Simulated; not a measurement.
# Rb_B in BP (F-43m), charge 0, part 2 of 2

One charge state (0) of a substitutional impurity in BP (F-43m), run in a cell of 54 host atoms with 1 B taken out and 1 Rb put in.

Plane-wave PAW DFT, r2SCAN; relaxation and single points of a defect supercell.

So far: Starting point; Relaxation, r2SCAN.

## 3. Levels and charges at this geometry

Level of this step: plane-wave PAW DFT, r2SCAN; single point of a neutral defect supercell on the structure relaxed with r2SCAN; PAW set soft_1.

This run also reports how far each state near the gap is spread.

The input, q0.point/input.yaml:

```yaml
crystal:
  checkpoint: "../q0.relax.run"
  host: checkpoint
basis:
  ecutwfc: 500
  xc_grid: 2
hamiltonian:
  xc: r2scan
  pseudopotentials: { kind: paw, paw: { folder: soft_1 } }
kpoints:
  mp_grid: { grid: [2, 2, 2], shift: [0.5, 0.5, 0.5] }
scf:
  occupations: { method: fixed }
  max_iter: 60
output:
  forces: true
  eigenvalues: true
  charged_corrections:
    epsilon: 9.31
    static_epsilon: 9.42
    defect_position: [0.666667, 0.333333, 0.666667]
  eigenstates: { localisation: true }
  populations: true
  band_densities: [{ bands: [v1, v1] }, { bands: [c1, c1] }]
  write_density: true
  write_potential: true
  volumetric_format: npy
checkpoint:
  read: "../q0.relax.run"
  write: "../q0.point.run"
  compress: false
  write_wavefunctions: false
  write_every: 100000
```

The run is started by

```
$ dft run input.yaml --threads 4 --pin off --max-ram 7536MiB --backend cpu --events-out ev --progress --plain --runs-dir out
```

Numbers of over 12 decimals in the logs are rounded to 6 here.

The log of the run:

```text
[...]
crystal.checkpoint: the structure is that of <dir>, a `relax` run, at its step 15: its result, under r2scan at a charge of 0 e; 54 atoms read, 0 with a starting moment; crystal.structure_sha256 for this input is
[...]
Crystal: 54 atoms, lattice volume = 630.129 Å³
Basis set: ecut = 500 eV, 16049 PW (Γ), exchange–correlation on 144×144×144 points (8 copies of the dense FFT grid, shifted against one another)
Bands: 165, of which v1, the nominal top of the filled ones, is band 111 counted from 1 (110 counted from 0)
Symmetry: 1 space group operations
[...]
k-points: 4 of 8 (time reversal used)
[...]
SCF iter   1: F=—  HF=-27861.440956 eV  |F-HF|=—  |Δ(HF+E_count)|=         —  Δρ=1.20e-6  dr2=7.74e-9  dr2_τ=1.97e-10  ethr=1.10e-11  ⟨swp⟩=3.0  Hψ=1549  notcnv=0
[...]
SCF iter   2: F=-27861.440956 eV  HF=-27861.440956 eV  |F-HF|=1.32e-9  |Δ(HF+E_count)|=   2.22e-9  Δρ=7.52e-7  dr2=3.00e-9  dr2_τ=7.02e-11  ethr=3.49e-12  ⟨swp⟩=9.0  Hψ=3184  notcnv=0
SCF 1 converged in 2 iterations: F = -27861.440956 eV  dr2 = 3.00e-9
[...]
SCF converged after 2 iterations
Free energy (F): -27861.440956 eV
[...]
Internal energy: -27861.440956 eV  (E = F + TS)
E sigma→0 (E₀):  -27861.440956 eV
Fermi energy:    10.214994 eV
[...]
--- Forces (eV/Å), atoms counted from 1 ---
  atom   1  B     -0.00001296     0.00066152     0.00029366
  atom   2  P     -0.00010121    -0.00193294     0.00345963
  [... 2 atoms left out ...]
  atom   5  B     -0.00197428     0.00190708     0.00016313
  [... 3 atoms left out ...]
  atom   9  B     -0.00205470     0.00140285     0.00296688
  [... 1 atom left out ...]
  atom  11  B     -0.00013255     0.00282119     0.00182800
  [... 10 atoms left out ...]
  atom  22  P      0.00313097     0.00040446     0.00100776
  [... 1 atom left out ...]
  atom  24  P      0.00270356    -0.00054692    -0.00383343
  [... 3 atoms left out ...]
  atom  28  P      0.00425067    -0.00561877    -0.00042228
  [... 11 atoms left out ...]
  atom  40  P     -0.01344784     0.01056073     0.01009131
  [... 6 atoms left out ...]
  atom  47  Rb     0.01000574    -0.01794773    -0.01557767
  [... 3 atoms left out ...]
  atom  51  B      0.00019810     0.00069158     0.00156548
  [... 1 atom left out ...]
  atom  53  B      0.00333697    -0.00275694     0.00501988
  [... 1 atom left out ...]
  max |Σ_I F_I| component: 3.72e-3 eV/Å
--- Band table (eV) ---
[...]
[... further k-points left out ...]
--- Löwdin populations: 54 sites ---
  site symbol       q [e]
     0      B      3.6387
     1      P      4.2396
  [... 2 atoms left out ...]
     4      B      3.6610
  [... 3 atoms left out ...]
     8      B      3.6525
  [... 1 atom left out ...]
    10      B      3.6642
  [... 10 atoms left out ...]
    21      P      4.5573
  [... 1 atom left out ...]
    23      P      4.5012
  [... 3 atoms left out ...]
    27      P      4.5344
  [... 11 atoms left out ...]
    39      P      4.7890
  [... 6 atoms left out ...]
    46     Rb      8.0674
  [... 3 atoms left out ...]
    50      B      3.6564
  [... 1 atom left out ...]
    52      B      3.6858
  [... 1 atom left out ...]
  spilling = 0.009522 (of n_electrons = 222.000000)
--- Band densities, each state counted as filled ---
  window                                       electrons  max residual (eV)  cut levels
  bands: [v1, v1]                               2.000000             3.2e-9           0
  bands: [c1, c1]                               2.000000             1.4e-5           0
```

The job ended after 27 s (4 threads of Arm Neoverse V1, shared host; peak memory 2.6 GiB).

States next to the filling edge at the first k-point, on the run's own zero (eigenstates.tsv). The participation number counts the atoms that a state is spread over, of 54; bands count from 0.

| spin | band | energy (eV) | occupation | participation | largest share on | share |
| --- | --- | --- | --- | --- | --- | --- |
| both | 105 | 8.432 | 2.00 | 41.4 | B53 | 0.04 |
| both | 106 | 8.520 | 2.00 | 22.2 | P28 | 0.10 |
| both | 107 | 8.816 | 2.00 | 43.8 | P40 | 0.05 |
| both | 108 | 8.992 | 2.00 | 48.3 | P28 | 0.03 |
| both | 109 | 9.836 | 2.00 | 14.0 | P22 | 0.22 |
| both | 110 | 10.110 | 2.00 | 12.8 | P40 | 0.23 |
| both | 111 | 10.268 | 0.00 | 20.2 | P24 | 0.15 |
| both | 112 | 11.401 | 0.00 | 48.1 | P28 | 0.03 |
| both | 113 | 11.407 | 0.00 | 50.1 | P4 | 0.03 |
| both | 114 | 11.521 | 0.00 | 48.0 | P14 | 0.04 |
| both | 115 | 11.727 | 0.00 | 43.9 | P48 | 0.04 |

Under r2SCAN at the first k-point of a 2×2×2 shifted mesh, the highest filled state is spread over 13 of 54 atoms, and the lowest empty one, 0.16 eV above it, is spread over 20 of 54 atoms.

Valence electrons by atom (Löwdin), nearest atoms first, with the excess over far atoms of the same element, which can also hold differences between inequivalent host sites (the log counts sites from 0):

| atom | distance from the centre (Å) | electrons | excess |
| --- | --- | --- | --- |
| Rb47 | 0.62 | 8.067 | - |
| P40 | 2.11 | 4.789 | 0.519 |
| P24 | 2.64 | 4.501 | 0.231 |
| P28 | 2.70 | 4.534 | 0.265 |
| P22 | 2.77 | 4.557 | 0.288 |
| B11 | 3.21 | 3.664 | 0.025 |
| B5 | 3.21 | 3.661 | 0.021 |
| B9 | 3.22 | 3.653 | 0.013 |

Smooth density of the highest filled band in the ac plane at fractional y = 0.333, through the centre, with atoms of B and Rb within 0.45 Å of it.

Ten steps, logarithmic in the rise over the least value, from '0' (0.00 Å⁻³) to '9' (0.10 Å⁻³), each cell a mean:
```
022111222443223333443322100
011122211243334544443333210
000111211233224554332223220
000001222223322444322112331
000001222223442343221102332
011001222223455344223211342
243202343332356455235542354
466531455443234445246775255
467752466443332344257898535
446764356533444444247999734
533565245421345543236899734
542233223311234554224678634
543101222101223444322455424
542100122100122344321122135
431100122210112344321101256
444432111222123455332111345
466654211122223566543322333
357765311111223456543333332
135664222100112345432233322
012332343200013454321112221
000001455311123565310000111
000002466421223566531000011
100002466521222467642000012
111011344321222234542210011
```
Columns run along a (9.6 Å), rows up along c (9.6 Å). Atoms in or near the plane, at fractional coordinates: B at (0.01, 0.00), B at (0.00, 0.33), B at (0.00, 0.67), B at (0.33, 0.01), B at (0.33, 0.33), B at (0.33, 0.66), B at (0.67, 0.00), B at (0.68, 0.33), Rb at (0.59, 0.69).

Smooth density of the lowest empty band in the ac plane at fractional y = 0.333, through the centre, with atoms of B and Rb within 0.45 Å of it.

Ten steps, logarithmic in the rise over the least value, from '0' (0.000 Å⁻³) to '9' (0.052 Å⁻³), each cell a mean:
```
232223443256666544664333211
122124553135778865565555421
001123554203578876444566531
000134554310256776422344320
110124443210013454321122112
321012442011235554311111123
432000243123235666432221234
453101123455432554433332223
455323444566653365312343211
355544555566665456411234311
134444554334566544420023321
112233443222345554321012222
100011233213434555432112332
211000133322332356543212343
343200123432123346765322355
566421233343124687776432245
577642344444335799965444213
466643444344444689985344312
344423554222345556775334421
122104665212236775333223320
000004676313325898630001221
000002566413442699863000121
110001346532443379975100012
122122233454222146764100011
```
Columns run along a (9.6 Å), rows up along c (9.6 Å). Atoms in or near the plane, at fractional coordinates: B at (0.01, 0.00), B at (0.00, 0.33), B at (0.00, 0.67), B at (0.33, 0.01), B at (0.33, 0.33), B at (0.33, 0.66), B at (0.67, 0.00), B at (0.68, 0.33), Rb at (0.59, 0.69).

Electrostatic potential energy in the ac plane at fractional y = 0.333, through the centre, with atoms of B and Rb within 0.45 Å of it. With pseudopotentials it is smooth inside the atoms' cores, unlike the true potential.

Ten even steps from '0' (-33 eV) to '9' (12 eV), each cell a mean:
```
005887873016877773004877773
546864477657887788646864467
888874247899998889998873247
999987447899988899999986447
999999878999876678999999878
899999877899861015899999877
379999842489861000589999842
037999830038983000279999840
016877762017987300179988873
547753476447888864679986567
888863257888888888899985347
899986457999877899999997546
899998778999987889999999877
899999877899998888899999877
379999841379999853479999852
027999840028998850027999850
015876773016877773004877773
547863467557863467536864467
888873247889873247888873247
999986457999986457999986447
999999878999999878999999878
899999876899999877899999877
379999831279988852369999852
027999840027877850017999850
```
Columns run along a (9.6 Å; values clipped at the 3rd and 97th percentile), rows up along c (9.6 Å). Atoms in or near the plane, at fractional coordinates: B at (0.01, 0.00), B at (0.00, 0.33), B at (0.00, 0.67), B at (0.33, 0.01), B at (0.33, 0.33), B at (0.33, 0.66), B at (0.67, 0.00), B at (0.68, 0.33), Rb at (0.59, 0.69).

From the caveats of place-levels on the r2SCAN run of this state at a 2×2×2 shifted mesh, each cut to its opening words:

- charge 0: the far atoms show a dipole or second moment of the defect's charge, for which the correction takes or leaves out 0.454 eV: further moments aren't read, and [...]

## 4. What came out

| Quantity | Value |
| --- | --- |
| charge | 0 |
| total moment | none, the run has no spin polarisation |
| energy over the lowest state of this charge, uncorrected | 0.05 eV |
| energy gained in the first finished relaxation of this state as set up | 16.69 eV, from the randomly displaced start |
| largest displacement from the ideal sites | 0.81 Å |
| neighbours of Rb47 | P 2.58, P 2.59, P 2.59, P 2.72, B 2.76, B 2.79, B 2.82 Å |
| move of Rb47 off its site | 0.62 Å |
| highest filled state at the first k-point | spread over 13 of 54 atoms |
| lowest empty state at the first k-point | 0.16 eV above it, spread over 20 of 54 atoms |

**Reading.** At charge 0 the cell relaxes by 16.69 eV from its start (a figure that depends in part on that start) in its first finished relaxation; after the last one (r2SCAN) atoms stand up to 0.81 Å from the ideal sites; at the first k-point the highest filled state is spread over 13 of 54 atoms and the lowest empty one lies 0.16 eV above it. place-levels (r2SCAN) holds charge 0 at 2 μB (lowest) and 0 μB (0.05 eV over the lowest), and puts (+1/0) at 0.60 eV and (0/−1) at 1.12 eV above the valence top, with a gap of 1.41 eV. Another run of this charge, with another spin or start, lies 0.05 eV lower under r2SCAN at a 2×2×2 shifted mesh, a margin that sampling or further relaxation can turn. The energy fell by 16.693 eV from the randomly displaced start; against the sites as typed, P22 ends farthest off, by 0.81 Å, once the mean shift is taken out. Rb47 ends 0.62 Å from where it was put, so the defect's name tells the start alone. Limits: r2SCAN makes the gap too small and tends to spread out bound carriers.

[Logs are printed without paths, hosts, clocks, repeated set-up lines and the standing remarks that a program may print on its own settings, such as how far it seeks lower states.]

[Hosts, paths, dates, database ids (printed as entryN), source tags and the programs' standing remarks are cut or masked in the printed files.]

[A defect's name tells the site on which it was built; relaxed atoms can leave that site.]

[For some hosts the program warned that the k-mesh of the response run may be too coarse for force constants and the static dielectric constant; such warnings are not shown here.]
